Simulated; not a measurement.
**Ba_Ca-F_O in CaO (Fm-3m): charge-transition levels and formation energies**

Aim: at which Fermi levels does Ba_Ca-F_O in CaO (Fm-3m) change its charge? The model is a cell of 54 host atoms with 1 Ca and 1 O taken out and 1 Ba and 1 F put in.

Method: place-levels on r2SCAN runs: charge-transition levels and formation energies with image-charge correction and potential alignment at the atomic sites; PAW set soft_1.

## (1) Starting point

The cell holds 54 atoms: 26 Ca, 26 O, 1 F and 1 Ba. Its edges and angles: a = 10.173 Å, b = 10.173 Å, c = 10.173 Å, α = 60.0°, β = 60.0°, γ = 60.0°. It derives from CaO (space group Fm-3m). Nearest the centre at fractional (0.583, 0.583, 0.417): Ba51 at 1.20 Å, F28 at 1.20 Å, O44 at 2.68 Å, O32 at 2.68 Å, O34 at 2.68 Å, O46 at 2.68 Å, Ca35 at 2.68 Å, Ca47 at 2.68 Å.

As a file:

```xyz
54
Lattice="0.0000 7.1931 7.1931 7.1931 0.0000 7.1931 7.1931 7.1931 0.0000" Properties=species:S:1:pos:R:3 pbc="T T T"
Ca    0.0000    0.0000    0.0000
O     2.3977    2.3977    2.3977
Ca    2.3977    2.3977    0.0000
O     4.7954    4.7954    2.3977
Ca    4.7954    4.7954    0.0000
O     7.1931    7.1931    2.3977
Ca    2.3977    0.0000    2.3977
O     4.7954    2.3977    4.7954
Ca    4.7954    2.3977    2.3977
O     7.1931    4.7954    4.7954
Ca    7.1931    4.7954    2.3977
O     9.5908    7.1931    4.7954
Ca    4.7954    0.0000    4.7954
O     7.1931    2.3977    7.1931
Ca    7.1931    2.3977    4.7954
O     9.5908    4.7954    7.1931
Ca    9.5908    4.7954    4.7954
O    11.9885    7.1931    7.1931
Ca    0.0000    2.3977    2.3977
O     2.3977    4.7954    4.7954
Ca    2.3977    4.7954    2.3977
O     4.7954    7.1931    4.7954
Ca    4.7954    7.1931    2.3977
O     7.1931    9.5908    4.7954
Ca    2.3977    2.3977    4.7954
O     4.7954    4.7954    7.1931
Ca    4.7954    4.7954    4.7954
F     7.1931    7.1931    7.1931
Ca    7.1931    7.1931    4.7954
O     9.5908    9.5908    7.1931
Ca    4.7954    2.3977    7.1931
O     7.1931    4.7954    9.5908
Ca    7.1931    4.7954    7.1931
O     9.5908    7.1931    9.5908
Ca    9.5908    7.1931    7.1931
O    11.9885    9.5908    9.5908
Ca    0.0000    4.7954    4.7954
O     2.3977    7.1931    7.1931
Ca    2.3977    7.1931    4.7954
O     4.7954    9.5908    7.1931
Ca    4.7954    9.5908    4.7954
O     7.1931   11.9885    7.1931
Ca    2.3977    4.7954    7.1931
O     4.7954    7.1931    9.5908
Ca    4.7954    7.1931    7.1931
O     7.1931    9.5908    9.5908
Ca    7.1931    9.5908    7.1931
O     9.5908   11.9885    9.5908
Ca    4.7954    4.7954    9.5908
O     7.1931    7.1931   11.9885
Ba    7.1931    7.1931    9.5908
O     9.5908    9.5908   11.9885
Ca    9.5908    9.5908    9.5908
O    11.9885   11.9885   11.9885
```

The host's dielectric constants go in as inputs: 3.85 for the electrons alone, 16.67 with the ions, computed on the host (DFPT, PBEsol, on the r2SCAN cell), and a cell off the functional's own equilibrium shifts the ionic part.

The cell's shortest repeat is 10.2 Å.

## (2) What was run first

Levels follow from differences of total energies between charge states, each relaxed by itself.

Random displacements of about 0.05 Å break the site symmetry at the start, so that the relaxation can reach a distorted minimum if there is one. Forces are taken at one point at (¼, ¼, ¼). The cell holds 1 electron more than the neutral one, with a uniform background that keeps it neutral on the whole.

The sampling was tested on the host first: at the k-points planned (1x1x1 shifted 0.25 0.25 0.25) its energy lies 0.005 eV an atom from the dense-mesh value, under the bound of 0.02 eV set for this test; that bounds the host's error, not the defect's.

One state's input; the others differ in charge, spin, start and seed, and in occupations where the table says so.

Input file qm1.relax/input.yaml:

```yaml
crystal:
  lattice:
    - [0.0, 2.39769239, 2.39769239]
    - [2.39769239, 0.0, 2.39769239]
    - [2.39769239, 2.39769239, 0.0]
  atoms:
    - { symbol: Ca, position: [0.0, 0.0, 0.0] }
    - { symbol: O, position: [0.5, 0.5, 0.5] }
  supercell: [3, 3, 3]
  defects:
    - { substitution: { at: 50, symbol: Ba } }
    - { substitution: { at: 27, symbol: F } }
total_charge: -1
basis:
  ecutwfc: 500
  xc_grid: 2
hamiltonian:
  xc: r2scan
  pseudopotentials: { kind: paw, paw: { folder: soft_1 } }
kpoints:
  mp_grid: { grid: [1, 1, 1], shift: [0.25, 0.25, 0.25] }
scf:
  occupations: { method: fixed }
  max_iter: 80
output:
  forces: true
  charged_corrections:
    epsilon: 3.85
    static_epsilon: 16.67
    defect_position: [0.583333, 0.583333, 0.416667]
relax:
  f_tol: 0.02
  max_steps: 80
  random_displacement: { amplitude: 0.05, seed: 2159 }
checkpoint:
  write: "../qm1.relax.run"
  compress: false
  write_wavefunctions: true
  write_every: 100000
```

On the command line:

```bash
$ dft run input.yaml --threads 4 --pin off --max-ram 15073MiB --backend cpu --events-out ev --progress --plain --runs-dir out
```

The relaxed structure is kept and the sampling changed to a 2×2×2 shifted mesh.

The run of this state that the levels use, under r2SCAN:

Input file qm1.point/input.yaml:

```yaml
crystal:
  checkpoint: "../qm1.relax.run"
  host: checkpoint
total_charge: -1
basis:
  ecutwfc: 500
  xc_grid: 2
hamiltonian:
  xc: r2scan
  pseudopotentials: { kind: paw, paw: { folder: soft_1 } }
kpoints:
  mp_grid: { grid: [2, 2, 2], shift: [0.5, 0.5, 0.5] }
scf:
  occupations: { method: fermi_dirac, width: 0.01 }
  max_iter: 80
output:
  forces: true
  eigenvalues: true
  charged_corrections:
    epsilon: 3.85
    static_epsilon: 16.67
    defect_position: [0.583333, 0.583333, 0.416667]
  eigenstates: { localisation: true }
  populations: true
  band_densities: [{ bands: [v1, v1] }, { bands: [c1, c1] }]
  write_density: true
  write_potential: true
  volumetric_format: npy
checkpoint:
  read: "../qm1.relax.run"
  write: "../qm1.point.run"
  compress: false
  write_wavefunctions: false
  write_every: 100000
```

Relaxations under r2SCAN at one point at (¼, ¼, ¼); times on 4 threads of Arm Neoverse V2, shared host:

| charge | moment (μB) | occupations | outcome | steps | largest displacement against the far atoms (Å) | time |
| --- | --- | --- | --- | --- | --- | --- |
| −1 | 0 | fixed | converged | 5 | 0.24 | 90 s |
| 0 | 1 | fixed | converged | 5 | 0.23 | 3.5 min |
| +1 | 0 | fixed | converged | 5 | 0.20 | 81 s |
| +2 | 1 | fixed | converged | 9 | 0.20 | 6.2 min |
| −1 | 2 | fixed | converged | 6 | 0.25 | 3.9 min |

Single points under r2SCAN at a 2×2×2 shifted mesh; times on 4 threads of Arm Neoverse V2, shared host:

```
charge  moment (μB)  occupations    outcome     time
    −1            0  fermi-dirac  converged  1.8 min
     0            1  fermi-dirac  converged  4.1 min
    +1            0  fermi-dirac  converged  1.7 min
    +2            1  fermi-dirac  converged  4.2 min
    −1            2  fermi-dirac  converged  4.8 min
```

Distances (Å) from the ideal centre to the nearest atoms after relaxation with r2SCAN:

```
charge  moment (μB)       1.      2.       3.       4.       5.       6.
    −1            0  Ba 1.20  F 1.43  Ca 2.76  Ca 2.76  Ca 2.78  Ca 2.78
    −1            2  Ba 1.19  F 1.45  Ca 2.75  Ca 2.76  Ca 2.77  Ca 2.78
     0            1  Ba 1.20  F 1.43  Ca 2.77  Ca 2.78  Ca 2.78  Ca 2.79
    +1            0  Ba 1.22  F 1.40  Ca 2.79  Ca 2.79  Ca 2.79  Ca 2.79
    +2            1  Ba 1.21  F 1.40   O 2.78  Ca 2.79   O 2.79  Ca 2.79
```

## (3) place-levels, r2SCAN

A charged cell interacts with its images and the background, and its potential has another zero than the host's. place-levels removes the first by a point-charge model, screened by the static dielectric constant since the ions have relaxed around the charge, and the second by comparing potentials at atoms far from the defect.

The host is a run of the defect-free crystal in the same cutoffs, grids and k-points, so that basis and sampling errors cancel in part in the differences. The host is run in a cell of 2 atoms on a matching mesh. Its band edges are searched through the zone by a band path, so the gap is smaller than, or equal to, that on the mesh. Chemical potentials are energies per atom of Ca (fcc), Ba (bcc), O (O2 molecule) and F (F2 molecule), run with the same functional and cutoff.

Input file levels.point.yaml:

```yaml
host:
  run: host.point.run
states: [qm1.point.run, q0_M1.point.run, qp1.point.run, qp2_M1.point.run, qm1_M2.point.run]
geometry_from:
  qm1.point.run: qm1.relax.run
  q0_M1.point.run: q0_M1.relax.run
  qp1.point.run: qp1.relax.run
  qp2_M1.point.run: qp2_M1.relax.run
  qm1_M2.point.run: qm1_M2.relax.run
chemical_potentials:
  Ca:
    energy: -1821.671293
    dataset: <sha256 of the dataset>
  Ba:
    energy: -5964.59664
    dataset: "<sha256 of the dataset>"
  O:
    energy: -565.989614
    dataset: <sha256 of the dataset>
  F:
    energy: -806.862156
    dataset: "<sha256 of the dataset>"
epsilon: 3.85
static_epsilon: 16.67
vertical:
  - { from: qm1.point.run, to: qm1.point_neutral.run }
  - { from: qp1.point.run, to: qp1.point_neutral.run }
  - { from: qp2_M1.point.run, to: qp2_M1.point_neutral.run }
  - { from: qm1_M2.point.run, to: qm1_M2.point_neutral.run }
```

On the command line:

```bash
$ dft place-levels levels.point.yaml -- --threads 4 --pin off --max-ram 15073MiB
```

Numbers of over 12 decimals in the logs are rounded to 6 here.

What it wrote:

```text
[... repeated set-up lines and file paths are left out, and long positions are rounded to six places ...]
(+2/+1) 0.000 eV above the valence edge (-0.348 eV without the band-filling correction), 4.197 eV under the conduction edge
(+1/0) 4.205 eV above the valence edge, in the conduction band
(0/-1) 4.273 eV above the valence edge (+4.386 eV without the band-filling correction), in the conduction band
formation energy of charge +2: -0.967 eV with the Fermi level at the valence edge
formation energy of charge +1: -0.967 eV with the Fermi level at the valence edge
formation energy of charge 0: +3.237 eV with the Fermi level at the valence edge
formation energy of charge -1: +7.511 eV with the Fermi level at the valence edge
vertical -1 to 0: no energy, since no alignment is typed
  the change from vertical[0].from (qm1.point.run) to vertical[0].to (qm1.point_neutral.run): by its potential at epsilon 3.85 it stands at 0.676 0.676 0.321, with an rms radius of about 4.8 Å (2.7 2.7 2.8 Å across the planes of the cell's vectors); [...]
vertical +1 to 0: no energy, since no alignment is typed
  the change from vertical[1].from (qp1.point.run) to vertical[1].to (qp1.point_neutral.run): by its potential at epsilon 3.85 it stands at 0.682 0.681 0.314, with an rms radius of about 4.9 Å (2.8 2.8 2.9 Å across the planes of the cell's vectors); [...]
vertical +2 to 0: no energy, since no alignment is typed
  the change from vertical[2].from (qp2_M1.point.run) to vertical[2].to (qp2_M1.point_neutral.run): by its potential at epsilon 3.85 it stands at 0.678 0.676 0.321, with an rms radius of about 4.7 Å (2.7 2.7 2.7 Å across the planes of the cell's vectors); [...]
vertical -1 to 0: no energy, since no alignment is typed
  the change from vertical[3].from (qm1_M2.point.run) to vertical[3].to (qm1_M2.point_neutral.run): by its potential at epsilon 3.85 it stands at 0.665 0.668 0.329, with an rms radius of about 3.6 Å (2.2 2.1 2.0 Å across the planes of the cell's vectors); [...]
  edges by r2scan, gap 4.197 eV; the host is sampled to repeats of 20.35 Å
  the defect's cells are sampled to repeats of 20.35 Å, like sampling
  charge +2: -69039.8217 eV with its correction of +0.968 eV, at epsilon 16.67, aligned at sites: +0.2086 eV, mean over 10 atomic sites at or beyond 5.09 Å from the defect at [0.5833, 0.5833, 0.4167], with +0.000000 for the charge's moments and without [...]
  states[3] (qp2_M1.point.run): levels filled in part (TS 0.007 eV): its energy is of no whole electron's
  charge +1: -69032.7330 eV with its correction of +0.420 eV, at epsilon 16.67, aligned at sites: +0.2822 eV, mean over 10 atomic sites at or beyond 5.09 Å from the defect at [0.5833, 0.5833, 0.4167], with +0.000000 for the charge's moments and without [...]
  charge 0: +0.000 eV for its dipole among its images, +1.267 omitted
  charge -1: -69009.2682 eV with its correction of -0.243 eV, at epsilon 16.67, aligned at sites: +0.3803 eV, mean over 10 atomic sites at or beyond 5.09 Å from the defect at [0.5833, 0.5833, 0.4167], with +0.000000 for the charge's moments and without [...]
  charge -1: states[4] (qm1_M2.point.run) stands 0.283 eV higher, with a moment of 2.00 μB against 0.00
  states[4] (qm1_M2.point.run): levels filled in part (TS 0.004 eV): its energy is of no whole electron's
  of states[3] (qp2_M1.point.run): it parts from the run at its places by a charge that spreads by about 2.7 Å along one vector (1.4 Å or more is wide), by its potential at epsilon 3.85, taken for that of held ions (one typed too small widens it), where the [...]
  of states[2] (qp1.point.run): how wide its charge is, is not read beside other atoms or cores, and a band state would take no correction. [...]
  of states[1] (q0_M1.point.run): its alignment with the host at atomic sites is doubtful: the cell is too small to show whether the defect's potential has decayed: take a larger one; [...]
  of states[0] (qm1.point.run): it parts from the run at its places by a charge that spreads by about 2.8 Å along one vector (1.4 Å or more is wide), by its potential at epsilon 3.85, taken for that of held ions (one typed too small widens it), where the cell [...]
  of states[4] (qm1_M2.point.run): it parts from the run at its places by a charge that spreads by about 2.2 Å along one vector (1.4 Å or more is wide), by its potential at epsilon 3.85, taken for that of held ions (one typed too small widens it), where the [...]
  of vertical[0].from (qm1.point.run): it parts from the run at its places by a charge that spreads by about 2.8 Å along one vector (1.4 Å or more is wide), by its potential at epsilon 3.85, taken for that of held ions (one typed too small widens it), where [...]
  of vertical[0].to (qm1.point_neutral.run): its moments are held at its close (magnetization.spin_locking), by a field of 0.010 eV a Bohr magneton, and its energy and levels are of the state that this holds: a run that lets them go can end lower; [...]
  of vertical[1].from (qp1.point.run): it parts from the run at its places by a charge that spreads by about 2.9 Å along one vector (1.4 Å or more is wide), by its potential at epsilon 3.85, taken for that of held ions (one typed too small widens it), where [...]
  of vertical[1].to (qp1.point_neutral.run): its moments are held at its close (magnetization.spin_locking), by a field of 0.086 eV a Bohr magneton, and its energy and levels are of the state that this holds: a run that lets them go can end lower; [...]
  vertical[2].from (qp2_M1.point.run): levels filled in part (TS 0.007 eV): its energy is of no whole electron's
  of vertical[2].from (qp2_M1.point.run): stability_check_not_made; [...]
  of vertical[2].to (qp2_M1.point_neutral.run): its moments are held at its close (magnetization.spin_locking), by a field of 0.089 eV a Bohr magneton, and its energy and levels are of the state that this holds: a run that lets them go can end lower; [...]
  vertical[3].from (qm1_M2.point.run): levels filled in part (TS 0.004 eV): its energy is of no whole electron's
  of vertical[3].from (qm1_M2.point.run): its moments are held at its close (magnetization.spin_locking), by a field of 0.196 eV a Bohr magneton, and its energy and levels are of the state that this holds: a run that lets them go can end lower; [...]
  of vertical[3].to (qm1_M2.point_neutral.run): its moments are held at its close (magnetization.spin_locking), by a field of 0.053 eV a Bohr magneton, and its energy and levels are of the state that this holds: a run that lets them go can end lower; [...]
```

Wall time 0.49 s (4 threads of Arm Neoverse V2, shared host).

(Continued in part 2 of 2.)

[Logs are printed without paths, hosts, clocks, repeated set-up lines and the standing remarks that a program may print on its own settings, such as how far it seeks lower states.]

[Hosts, paths, dates, database ids (printed as entryN), source tags and the programs' standing remarks are cut or masked in the printed files.]

[Where a table of states has a column of steps, it counts the stored structures, which are thinned; the runs took as many ionic steps or more.]

[A defect's name tells the site on which it was built; relaxed atoms can leave that site.]

[For some hosts the program warned that the k-mesh of the response run may be too coarse for force constants and the static dielectric constant; such warnings are not shown here.]
